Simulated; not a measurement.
# Electron–phonon scattering in Bi2Pt (Pa-3)

The plan: relax Bi2Pt (Pa-3), check its phonons, and, if the lattice is stable, compute its Eliashberg function and ρ(T).

Calculated with an electronic-structure code; DFT PBEsol, scalar-relativistic, plane waves, PAW; PAW set soft_1.

The experiments to compare with:

“Low-temperature thermal expansion of the topological material candidates beta-PtBi2 and beta-Bi2Pd” (2022, arxiv:2204.02327) reports for PtBi2, by relaxation calorimetry, low-temperature polynomial fit (self-flux grown single crystal): Sommerfeld coefficient γ (electronic specific heat coefficient per mole formula unit) 2 mJ/(mol K²).

## Step 1: The starting structure

It takes space group Pa-3 (No. 205, cubic). The conventional cell has a = 6.701 Å, b = 6.701 Å, c = 6.701 Å, α = 90.00°, β = 90.00°, γ = 90.00°. Bi has 3 Pt at 2.77 Å and 1 Bi at 2.99 Å nearest. Nearest to Pt lie 6 Bi at 2.77 Å. Farther neighbours are not listed.

## Step 2: Relaxation

Lattice constant and positions set the bands and the force constants, so the cell is relaxed first.

input.yaml

```yaml
crystal:
  lattice:
    - [6.7014, 0.0, 0.0]
    - [0.0, 6.7014, 0.0]
    - [0.0, 0.0, 6.7014]
  atoms:
    - { symbol: Bi, position: [0.371, 0.371, 0.371] }
    - { symbol: Bi, position: [0.129, 0.629, 0.871] }
    - { symbol: Bi, position: [0.871, 0.129, 0.629] }
    - { symbol: Bi, position: [0.629, 0.871, 0.129] }
    - { symbol: Bi, position: [0.629, 0.629, 0.629] }
    - { symbol: Bi, position: [0.871, 0.371, 0.129] }
    - { symbol: Bi, position: [0.129, 0.871, 0.371] }
    - { symbol: Bi, position: [0.371, 0.129, 0.871] }
    - { symbol: Pt, position: [0.0, 0.0, 0.0] }
    - { symbol: Pt, position: [0.5, 0.0, 0.5] }
    - { symbol: Pt, position: [0.5, 0.5, 0.0] }
    - { symbol: Pt, position: [0.0, 0.5, 0.5] }
kpoints:
  mp_grid: { grid: [4, 4, 4] }
hamiltonian:
  xc: pbesol
  pseudopotentials: { kind: paw, paw: { folder: soft_1 }, xc_functional: pbe }
scf:
  occupations: { method: gaussian, width: 0.1 }
output:
  forces: true
  stress: true
  eigenvalues: true
relax:
  adjacent_minimum: "off"
  f_tol: 0.005
  max_steps: 80
  cell: { stress_tol: 0.05 }
```

Started as:

```
dft run input.yaml --threads 8 --pin off --max-ram 20480MiB --backend cpu --events-out ev --progress --plain --runs-dir out
```

Numbers of over 12 decimals in the logs are rounded to 6 here.

The log of the run:

```text
Engine: dft, aarch64-unknown-linux-gnu
Pseudopotentials: kind: paw
Pseudopotential: Bi, paw, valence charge 15, recommended cutoff 420 eV (normal), soft_1/Bi.paw
Pseudopotential: Pt, paw, valence charge 18, recommended cutoff 420 eV (normal), soft_1/Pt.paw
Functional definition: PBEsol
  exchange = pbesol_x
  correlation = pbesol_c
Crystal: 12 atoms, lattice volume = 300.952 Å³
Basis set: ecut = 420 eV, 5887 PW (Γ), exchange–correlation on 90×90×90 points (8 copies of the dense FFT grid, shifted against one another)
Bands: 116, of which v1, the nominal top of the filled ones, is band 96 counted from 1 (95 counted from 0)
Symmetry: 24 space group operations
Space group: Pa-3 (ITA 205), of the structure as read, at distance tolerance 6.7e-5 Å
k-points: 11 of 64
Non-local potential: Bi, projectors of the file, l = 0: 2, l = 1: 2, l = 2: 2, l = 3: 1
Non-local potential: Pt, projectors of the file, l = 0: 3, l = 1: 2, l = 2: 2, l = 3: 1
PAW form: soft (Blöchl's): semilocal exchange-correlation on the pseudo side does not see the compensation charge
PAW frozen core: Bi, regenerated for the run's functional, and the local potential with it (the file was generated under x = pbe(κ = 0.804, μ = 0.219515), c = pbe(β = 0.066725))
PAW frozen core: Pt, regenerated for the run's functional, and the local potential with it (the file was generated under x = pbe(κ = 0.804, μ = 0.219515), c = pbe(β = 0.066725))
PAW one-centre angular grid: Bi, 590 points (default); XC on 64 Gauss nodes
PAW one-centre angular grid: Pt, 590 points (default); XC on 64 Gauss nodes
Initial density: superposition of atomic densities (chi_scale 0.1, normalization cell, long waves kept (reshape's long-wave potential 0.00 eV rms))
Initial wavefunctions: pseudopotential atomic-orbital guess
Functional: x = pbesol(κ = 0.804, μ = 0.123457), c = pbesol(β = 0.046)
SCF iter   1: F=—  HF=-147504.588058 eV  |F-HF|=—  |Δ(HF+E_count)|=         —  Δρ=7.74e-2  dr2=2.49e1  ethr=3.10e-3  ⟨swp⟩=6.1  Hψ=4934  notcnv=0  defer=22
preconditioner: auto → Resta (q_TF=auto, 2.531 Å⁻¹)  ε∞=3.4  [insulator: Δε(μ)=0.209 eV  Ē_g=17.434 eV  σ=0.100 eV  W_gap=0.65  n_scr=80 (ndim 8)  ℏωp=27.1 eV  f_vac=0.000  D(μ)=1.08/eV (n_scr^D=0)  ε∞_Penn≈3.4]
SCF iter   2: F=—  HF=-147500.855184 eV  |F-HF|=—  |Δ(HF+E_count)|=    3.73e0  Δρ=2.95e-2  dr2=3.59e0  ethr=3.10e-3  ⟨swp⟩=2.0  Hψ=1845  notcnv=0  defer=143
preconditioner: auto → Kerker (q_TF=auto, 2.531 Å⁻¹)  [metal: Δε(μ)=0.080 eV  Ē_g=17.429 eV  σ=0.100 eV  W_gap=0.43  n_scr=80 (ndim 8)  ℏωp=27.1 eV  f_vac=0.000  D(μ)=2.95/eV (n_scr^D=18)]
SCF iter   3: F=—  HF=-147500.299202 eV  |F-HF|=—  |Δ(HF+E_count)|=   5.56e-1  Δρ=5.48e-3  dr2=7.39e-2  ethr=1.87e-3  ⟨swp⟩=2.0  Hψ=1520  notcnv=0  defer=143
SCF iter   4: F=—  HF=-147500.290156 eV  |F-HF|=—  |Δ(HF+E_count)|=   9.05e-3  Δρ=7.27e-4  dr2=2.08e-3  ethr=3.85e-5  ⟨swp⟩=2.8  Hψ=2512  notcnv=0  defer=135
SCF iter   5: F=—  HF=-147500.289890 eV  |F-HF|=—  |Δ(HF+E_count)|=   2.66e-4  Δρ=2.26e-4  dr2=2.79e-4  ethr=1.09e-6  ⟨swp⟩=2.3  Hψ=1637  notcnv=0  defer=135
SCF iter   6: F=—  HF=-147500.289812 eV  |F-HF|=—  |Δ(HF+E_count)|=   7.84e-5  Δρ=6.21e-5  dr2=1.22e-5  ethr=1.46e-7  ⟨swp⟩=2.3  Hψ=2064  notcnv=0  defer=135
SCF iter   7: F=—  HF=-147500.289670 eV  |F-HF|=—  |Δ(HF+E_count)|=   1.42e-4  Δρ=1.86e-5  dr2=1.44e-6  ethr=6.34e-9  ⟨swp⟩=2.3  Hψ=2028  notcnv=0  defer=135
SCF iter   8: F=—  HF=-147500.289670 eV  |F-HF|=—  |Δ(HF+E_count)|=   1.00e-7  Δρ=4.80e-6  dr2=1.06e-7  ethr=7.52e-10  ⟨swp⟩=2.0  Hψ=1585  notcnv=0  defer=135
SCF iter   9: F=-147500.289670 eV  HF=-147500.289670 eV  |F-HF|=1.60e-9  |Δ(HF+E_count)|=   4.42e-9  Δρ=1.26e-6  dr2=5.69e-9  ethr=5.21e-11  ⟨swp⟩=10.5  Hψ=5287  notcnv=0
SCF 1 converged in 9 iterations: F = -147500.289670 eV  dr2 = 5.69e-9
  greatest PAW one-centre occupation: 1.000 electrons in one spin orbital (limit 2), on the Pt atom at site 11 (counted from 0), in its partial waves of l = 0
relax step   1: F+E_penalty+E_count = -147500.28966967 eV  Δ(F+E_penalty+E_count) = +0.000e0 eV  max|allowed force component| = 6.544e-2 eV/Å  Δτ_max = 0.0000 Å  P = +0.773 GPa  Ω = 300.952 Å³  (9 SCF iters, dr2 threshold 1.00e-7 eV, accepted)
Crystal: 12 atoms, lattice volume = 308.112 Å³
Basis set: ecut = 420 eV, 6031 PW (Γ), exchange–correlation on 90×90×90 points (8 copies of the dense FFT grid, shifted against one another)
Initial density: handed on by an earlier stage of this run
Initial wavefunctions: those handed on with the density
iter 1 solved again at ethr=2.28e-5 eV; its pass at ethr=3.10e-3 eV (dr2=4.38e-2 eV) is discarded
SCF iter   1: F=—  HF=-147500.245978 eV  |F-HF|=—  |Δ(HF+E_count)|=         —  Δρ=3.14e-3  dr2=4.54e-2  ethr=2.28e-5  ⟨swp⟩=1.9  Hψ=5519  notcnv=0
preconditioner: auto → Resta (q_TF=auto, 2.521 Å⁻¹)  ε∞=3.4  [insulator: Δε(μ)=0.146 eV  Ē_g=17.263 eV  σ=0.100 eV  W_gap=0.67  n_scr=80 (ndim 8)  ℏωp=26.8 eV  f_vac=0.000  D(μ)=2.07/eV (n_scr^D=6)  ε∞_Penn≈3.4]
SCF iter   2: F=—  HF=-147500.240101 eV  |F-HF|=—  |Δ(HF+E_count)|=   5.88e-3  Δρ=1.42e-3  dr2=8.72e-3  ethr=2.28e-5  ⟨swp⟩=1.0  Hψ=1276  notcnv=0
SCF iter   3: F=—  HF=-147500.239093 eV  |F-HF|=—  |Δ(HF+E_count)|=   1.01e-3  Δρ=2.50e-4  dr2=1.76e-4  ethr=4.54e-6  ⟨swp⟩=2.0  Hψ=1432  notcnv=0
SCF iter   4: F=—  HF=-147500.238964 eV  |F-HF|=—  |Δ(HF+E_count)|=   1.29e-4  Δρ=3.34e-5  dr2=3.55e-6  ethr=9.17e-8  ⟨swp⟩=2.0  Hψ=1687  notcnv=0
iter 5 did not close the SCF: its close was put off for the readings that it lacked (scf_convergence_deferred on its scf_iter line)
SCF iter   5: F=-147500.238964 eV  HF=-147500.238964 eV  |F-HF|=3.48e-7  |Δ(HF+E_count)|=   5.78e-7  Δρ=1.00e-5  dr2=4.34e-7  ethr=1.85e-9  ⟨swp⟩=2.0  Hψ=2298  notcnv=0
SCF iter   6: F=-147500.238964 eV  HF=-147500.238964 eV  |F-HF|=1.72e-9  |Δ(HF+E_count)|=   6.18e-8  Δρ=1.47e-6  dr2=8.69e-9  ethr=2.26e-10  ⟨swp⟩=2.9  Hψ=4219  notcnv=0
SCF 2 converged in 6 iterations: F = -147500.238964 eV  dr2 = 8.69e-9
relax step   2: F+E_penalty+E_count = -147500.23896429 eV  Δ(F+E_penalty+E_count) = +5.071e-2 eV  max|allowed force component| = 1.555e-1 eV/Å  Δτ_max = 0.0433 Å  P = -1.470 GPa  Ω = 308.112 Å³  energy of the carried Pulay correction = -1.074e-3 eV  (6 SCF iters, dr2 threshold 1.20e-6 eV, rejected (line search))
Crystal: 12 atoms, lattice volume = 303.413 Å³
iter 1 solved again at ethr=1.06e-5 eV; its pass at ethr=3.10e-3 eV (dr2=2.03e-2 eV) is discarded
SCF iter   1: F=—  HF=-147500.302699 eV  |F-HF|=—  |Δ(HF+E_count)|=         —  Δρ=2.11e-3  dr2=1.98e-2  ethr=1.06e-5  ⟨swp⟩=1.5  Hψ=5475  notcnv=0
[...]
SCF iter   7: F=—  HF=-147500.299531 eV  |F-HF|=—  |Δ(HF+E_count)|=   1.92e-9  Δρ=6.51e-7  dr2=1.78e-9  ethr=1.12e-11  ⟨swp⟩=2.0  Hψ=2163  notcnv=0
SCF iter   8: F=—  HF=-147500.299531 eV  |F-HF|=—  |Δ(HF+E_count)|=  8.73e-11  Δρ=1.84e-7  dr2=1.46e-10  ethr=1.00e-12  ⟨swp⟩=2.4  Hψ=2169  notcnv=0
SCF iter   9: F=-147500.299531 eV  HF=-147500.299531 eV  |F-HF|=5.82e-11  |Δ(HF+E_count)|=  2.91e-11  Δρ=5.76e-8  dr2=1.21e-11  ethr=1.00e-12  ⟨swp⟩=4.1  Hψ=3712  notcnv=0
SCF 3 converged in 9 iterations: F = -147500.299531 eV  dr2 = 1.21e-11
relax step   3: F+E_penalty+E_count = -147500.29953147 eV  Δ(F+E_penalty+E_count) = -9.862e-3 eV  max|allowed force component| = 9.469e-3 eV/Å  Δτ_max = 0.0126 Å  P = -0.051 GPa  Ω = 303.413 Å³  energy of the carried Pulay correction = -3.722e-4 eV  (9 SCF iters, accepted)
[...]
relax step   4: F+E_penalty+E_count = -147500.29965446 eV  Δ(F+E_penalty+E_count) = -1.230e-4 eV  max|allowed force component| = 3.733e-3 eV/Å  Δτ_max = 0.0024 Å  P = -0.026 GPa  Ω = 303.344 Å³  energy of the carried Pulay correction = -3.617e-4 eV  (6 SCF iters, dr2 threshold 6.60e-9 eV, accepted)
Initial wavefunctions: pseudopotential atomic-orbital guess (no wavefunctions were taken with the density)
iter 1 solved again at ethr=5.85e-8 eV; its pass at ethr=3.10e-3 eV (dr2=1.12e-4 eV) is discarded
SCF iter   1: F=—  HF=-147500.299877 eV  |F-HF|=—  |Δ(HF+E_count)|=         —  Δρ=1.88e-4  dr2=2.23e-6  ethr=5.85e-8  ⟨swp⟩=3.2  Hψ=8037  notcnv=0
preconditioner: auto → Kerker (q_TF=auto, 2.528 Å⁻¹)  [metal: Δε(μ)=0.113 eV  Ē_g=17.355 eV  σ=0.100 eV  W_gap=0.45  n_scr=80 (ndim 8)  ℏωp=27.0 eV  f_vac=0.000  D(μ)=2.92/eV (n_scr^D=6)]
SCF iter   2: F=—  HF=-147500.299883 eV  |F-HF|=—  |Δ(HF+E_count)|=   5.84e-6  Δρ=9.51e-5  dr2=5.73e-7  ethr=1.16e-9  ⟨swp⟩=2.6  Hψ=2155  notcnv=0
SCF iter   3: F=—  HF=-147500.299933 eV  |F-HF|=—  |Δ(HF+E_count)|=   4.98e-5  Δρ=3.04e-7  dr2=1.86e-10  ethr=2.98e-10  ⟨swp⟩=1.0  Hψ=1276  notcnv=0
iter 4 did not close the SCF: its close was put off for the readings that it lacked (scf_convergence_deferred on its scf_iter line)
SCF iter   4: F=-147500.299933 eV  HF=-147500.299933 eV  |F-HF|=0.00e0  |Δ(HF+E_count)|=  2.33e-10  Δρ=9.10e-8  dr2=1.42e-11  ethr=1.00e-12  ⟨swp⟩=2.3  Hψ=1920  notcnv=0
iter 5 did not close the SCF: its close was put off for the readings that it lacked (scf_convergence_deferred on its scf_iter line)
SCF iter   5: F=-147500.299933 eV  HF=-147500.299933 eV  |F-HF|=0.00e0  |Δ(HF+E_count)|=  5.82e-11  Δρ=1.73e-8  dr2=6.06e-13  ethr=1.00e-12  ⟨swp⟩=1.0  Hψ=1276  notcnv=0
iter 6 did not close the SCF: its close was put off for the readings that it lacked (scf_convergence_deferred on its scf_iter line)
SCF iter   6: F=-147500.299933 eV  HF=-147500.299933 eV  |F-HF|=2.91e-11  |Δ(HF+E_count)|=  2.91e-11  Δρ=3.44e-9  dr2=5.10e-14  ethr=1.00e-12  ⟨swp⟩=1.0  Hψ=1276  notcnv=0
iter 7 did not close the SCF: its close was put off for the readings that it lacked (scf_convergence_deferred on its scf_iter line)
SCF iter   7: F=-147500.299933 eV  HF=-147500.299933 eV  |F-HF|=2.91e-11  |Δ(HF+E_count)|=  5.82e-11  Δρ=1.41e-9  dr2=9.76e-15  ethr=1.00e-12  ⟨swp⟩=1.0  Hψ=1276  notcnv=0
SCF iter   8: F=-147500.299933 eV  HF=-147500.299933 eV  |F-HF|=0.00e0  |Δ(HF+E_count)|=  2.91e-11  Δρ=3.33e-10  dr2=3.21e-16  ethr=1.00e-12  ⟨swp⟩=1.4  Hψ=2722  notcnv=0
SCF 5 converged in 8 iterations: F = -147500.299933 eV  dr2 = 3.21e-16
  greatest PAW one-centre occupation: 1.000 electrons in one spin orbital (limit 2), on the Pt atom at site 9 (counted from 0), in its partial waves of l = 0
relax step   5: F+E_penalty+E_count = -147500.29993299 eV  Δ(F+E_penalty+E_count) = -2.785e-4 eV  max|allowed force component| = 3.738e-3 eV/Å  Δτ_max = 0.0000 Å  P = -0.027 GPa  Ω = 303.344 Å³  stress off target by 2.67e-2 GPa  SCF on the basis re-selected at this cell (its energy is not comparable with the rows above)  (8 SCF iters)
basis re-selected at this cell: Δ(F+E_penalty+E_count) = -2.785e-4 eV, ΔP = -0.000 GPa vs the last step (what re-selecting the basis moved, of the pressure what is left beyond the Pulay correction that the steps carried, after the strain that the cell walked since its last selection, with what the two solves' SCF thresholds leave and, on support functions, any second-order correction that the steps lacked; it is no m [...]
SCF converged after 8 iterations
Free energy (F): -147500.299933 eV
Harris-Foulkes:  -147500.299933 eV  (|F-HF|=0.00e0)
Internal energy: -147500.285326 eV  (E = F + TS)
E sigma→0 (E₀):  -147500.292630 eV
Entropy (-TS):   -0.014607 eV (-1.217 meV/atom)
Fermi energy:    13.950655 eV
--- Per-component energies (eV) ---
  E_band       = -1564.994330
  E_kinetic    = 4435.543233
  E_local      = -18193.086141  (includes V_loc(G=0)·N_el)
  E_nonlocal   = 4114.819589
  E_hartree    = 6935.996697
  E_xc         = -2126.766695
  E_vxc        = -2131.663746  (∫ρ·V_xc dr)
  E_paw        = -121471.261693  (= ΣΔE_a)
  E_vpaw       = -3662.606505  (= ΣTr[D̂ρ^β])
  E_aug_tail   = 0.005846  (compensation charges beyond the density's cutoff)
  E_ewald      = -21197.402642
  E_core_change = 1.866479  (= ΣΔE_core)
  E_smearing   = -0.014607  (= −TS)
  E_closure    = -0.000000  (closes the sum)
  Σ components = -147500.299933   (vs F -147500.299933, Δ=0.00e0)
--- Forces (eV/Å), atoms counted from 1 ---
  atom   1  Bi    -0.00373767    -0.00373767    -0.00373767
  atom   2  Bi     0.00373767     0.00373767    -0.00373767
  atom   3  Bi    -0.00373767     0.00373767     0.00373767
  atom   4  Bi     0.00373767    -0.00373767     0.00373767
  atom   5  Bi     0.00373767     0.00373767     0.00373767
  atom   6  Bi    -0.00373767    -0.00373767     0.00373767
  atom   7  Bi     0.00373767    -0.00373767    -0.00373767
  atom   8  Bi    -0.00373767     0.00373767    -0.00373767
  atom   9  Pt     0.00000000    -0.00000000     0.00000000
  atom  10  Pt     0.00000000    -0.00000000     0.00000000
  atom  11  Pt    -0.00000000    -0.00000000     0.00000000
  atom  12  Pt    -0.00000000    -0.00000000    -0.00000000
  max |Σ_I F_I| component: 1.73e-17 eV/Å
--- Stress (GPa, compression-positive) ---
       -0.026658      -0.000000       0.000000
       -0.000000      -0.026658       0.000000
        0.000000       0.000000      -0.026658
  P = ⅓ Tr σ = -0.0267 GPa (-0.267 kbar)
--- Band table (eV; the first three rows and the last of 11) ---
  k-point 0: bands = [... 92 lower, 12.7748, 13.6277, 13.6277, 13.6277, 13.7706, 13.7706, 13.7706, 14.8694, ... 16 higher]
  k-point 1: bands = [... 92 lower, 12.7411, 13.3201, 13.3663, 13.8406, 13.9533, 14.1476, 14.2826, 15.1776, ... 16 higher]
  k-point 2: bands = [... 92 lower, 12.7661, 12.7661, 13.5081, 13.5081, 14.6267, 14.6267, 15.1814, 15.1814, ... 16 higher]
  k-point 10: bands = [... 92 lower, 13.0753, 13.0753, 13.0753, 13.0753, 13.5379, 13.5379, 13.5379, 13.5379, ... 16 higher]
--- Relaxed structure (4 steps of the walk, 3 accepted, 1 SCFs on fresh bases) ---
  F+E_penalty+E_count = -147500.29993299 eV   max|allowed force component| = 3.738e-3 eV/Å   (the final SCF, on the basis selected at the relaxed cell)
  cell:  # Å, volume = 303.3436 Å³
    - [6.719108, 0, 0.0]
    - [0, 6.719108, 0.0]
    - [0.0, 0.0, 6.719108]
  atoms:
    - { symbol: Bi, position: [0.370119, 0.370119, 0.370119] }
    - { symbol: Bi, position: [0.129881, 0.629881, 0.870119] }
    - { symbol: Bi, position: [0.870119, 0.129881, 0.629881] }
    - { symbol: Bi, position: [0.629881, 0.870119, 0.129881] }
    - { symbol: Bi, position: [0.629881, 0.629881, 0.629881] }
    - { symbol: Bi, position: [0.870119, 0.370119, 0.129881] }
    - { symbol: Bi, position: [0.129881, 0.870119, 0.370119] }
    - { symbol: Bi, position: [0.370119, 0.129881, 0.870119] }
    - { symbol: Pt, position: [0, 0, 0] }
    - { symbol: Pt, position: [0.5, 0, 0.5] }
    - { symbol: Pt, position: [0.5, 0.5, 0] }
    - { symbol: Pt, position: [0, 0.5, 0.5] }
```

It took 18 s on 8 threads of Arm Neoverse V1, shared host; peak memory 1.6 GiB.

Relaxation path:

```tsv
step	energy less that of the first step (eV)	largest force component (eV/Å)	pressure (GPa)	volume (Å³)
1	0.0000	0.0654	0.77	300.95
2	0.0507	0.1555	-1.47	308.11
3	-0.0099	0.0095	-0.05	303.41
4	-0.0100	0.0037	-0.03	303.34
5*	-0.0103	0.0037	-0.03	303.34
```

Relaxation steps marked * repeat the geometry before them on a plane-wave basis chosen anew for their cell, so energy and pressure can jump there. Relaxation step 2 was tried and not accepted.

Forces are held to the 24 operations that the run works with; a distortion that breaks them can't arise in this run.

```tsv
conventional cell, symmetrised	before	after	change
a (Å)	6.701	6.719	+0.3 %
b (Å)	6.701	6.719	+0.3 %
c (Å)	6.701	6.719	+0.3 %
volume (Å³/atom)	25.08	25.28	+0.8 %
```

The atoms that moved most (Å, as changes of fractional coordinates times the final cell):

```tsv
atom	dx	dy	dz	length
Bi6	-0.006	-0.006	0.006	0.010
Bi7	0.006	-0.006	-0.006	0.010
Bi8	-0.006	0.006	-0.006	0.010
Bi2	0.006	0.006	-0.006	0.010
Bi3	-0.006	0.006	0.006	0.010
Bi4	0.006	-0.006	0.006	0.010
Bi1	-0.006	-0.006	-0.006	0.010
Bi5	0.006	0.006	0.006	0.010
```

This step gave:

```
pressure          : -0.02666 GPa
volume per atom   : 25.28 Å³/atom
metallic on mesh  : yes
gap on the k-mesh : 0 eV
```

The largest force is now 0.0037 eV/Å and the largest stress component 0.027 GPa.

## Step 3: Relaxing tightly for phonons

Phonons are second derivatives about the minimum, so the remaining forces must be small: the thresholds are tightened.

input.yaml

```yaml
crystal:
  lattice:
    - [6.7191080361, 0.0, 0.0]
    - [0.0, 6.7191080361, 0.0]
    - [0.0, 0.0, 6.7191080361]
  atoms:
    - { symbol: Bi, position: [0.3701185353, 0.3701185353, 0.3701185353] }
    - { symbol: Bi, position: [0.1298814647, 0.6298814647, 0.8701185353] }
    - { symbol: Bi, position: [0.8701185353, 0.1298814647, 0.6298814647] }
    - { symbol: Bi, position: [0.6298814647, 0.8701185353, 0.1298814647] }
    - { symbol: Bi, position: [0.6298814647, 0.6298814647, 0.6298814647] }
    - { symbol: Bi, position: [0.8701185353, 0.3701185353, 0.1298814647] }
    - { symbol: Bi, position: [0.1298814647, 0.8701185353, 0.3701185353] }
    - { symbol: Bi, position: [0.3701185353, 0.1298814647, 0.8701185353] }
    - { symbol: Pt, position: [0.0, 0.0, 0.0] }
    - { symbol: Pt, position: [0.5, 0.0, 0.5] }
    - { symbol: Pt, position: [0.5, 0.5, 0.0] }
    - { symbol: Pt, position: [0.0, 0.5, 0.5] }
kpoints:
  mp_grid: { grid: [4, 4, 4] }
hamiltonian:
  xc: pbesol
  pseudopotentials: { kind: paw, paw: { folder: soft_1 }, xc_functional: pbe }
scf:
  occupations: { method: methfessel_paxton, width: 0.2 }
output:
  forces: true
  stress: true
  eigenvalues: true
relax:
  adjacent_minimum: "off"
  f_tol: 0.001
  max_steps: 60
  cell: { stress_tol: 0.01 }
```

The log of the run:

```text
[the first part of the log is left out]
  atom  10  Pt    -0.00000000    -0.00000000    -0.00000000
  atom  11  Pt     0.00000000     0.00000000     0.00000000
  atom  12  Pt    -0.00000000     0.00000000    -0.00000000
  max |Σ_I F_I| component: 1.45e-17 eV/Å
--- Stress (GPa, compression-positive) ---
       -0.000153      -0.000000       0.000000
       -0.000000      -0.000153       0.000000
        0.000000       0.000000      -0.000153
  P = ⅓ Tr σ = -0.0002 GPa (-0.002 kbar)
[...]
- { symbol: Bi, position: [0.129889, 0.629889, 0.870111] }
    - { symbol: Bi, position: [0.870111, 0.129889, 0.629889] }
    - { symbol: Bi, position: [0.629889, 0.870111, 0.129889] }
    - { symbol: Bi, position: [0.629889, 0.629889, 0.629889] }
    - { symbol: Bi, position: [0.870111, 0.370111, 0.129889] }
    - { symbol: Bi, position: [0.129889, 0.870111, 0.370111] }
    - { symbol: Bi, position: [0.370111, 0.129889, 0.870111] }
    - { symbol: Pt, position: [0, 0, 0] }
    - { symbol: Pt, position: [0.5, 0, 0.5] }
    - { symbol: Pt, position: [0.5, 0.5, 0] }
    - { symbol: Pt, position: [0, 0.5, 0.5] }
```

Elapsed: 14 s, on 8 threads; peak memory 1.6 GiB.

Little changed from the start: no atom moved by 0.005 Å and no cell edge by 0.1 %.

This step gave:

```
pressure        : -1.53e-4 GPa
volume per atom : 25.27 Å³/atom
```

The largest force is now 7.2e-5 eV/Å and the largest stress component 1.5e-4 GPa, small enough for phonons.

(Continued in part 2 of 3.)

[Logs are printed without paths, hosts, clocks, repeated set-up lines and the standing remarks that a program may print on its own settings, such as how far it seeks lower states.]

[Hosts, paths, dates, database ids (printed as entryN), source tags and the programs' standing remarks are cut or masked in the printed files.]
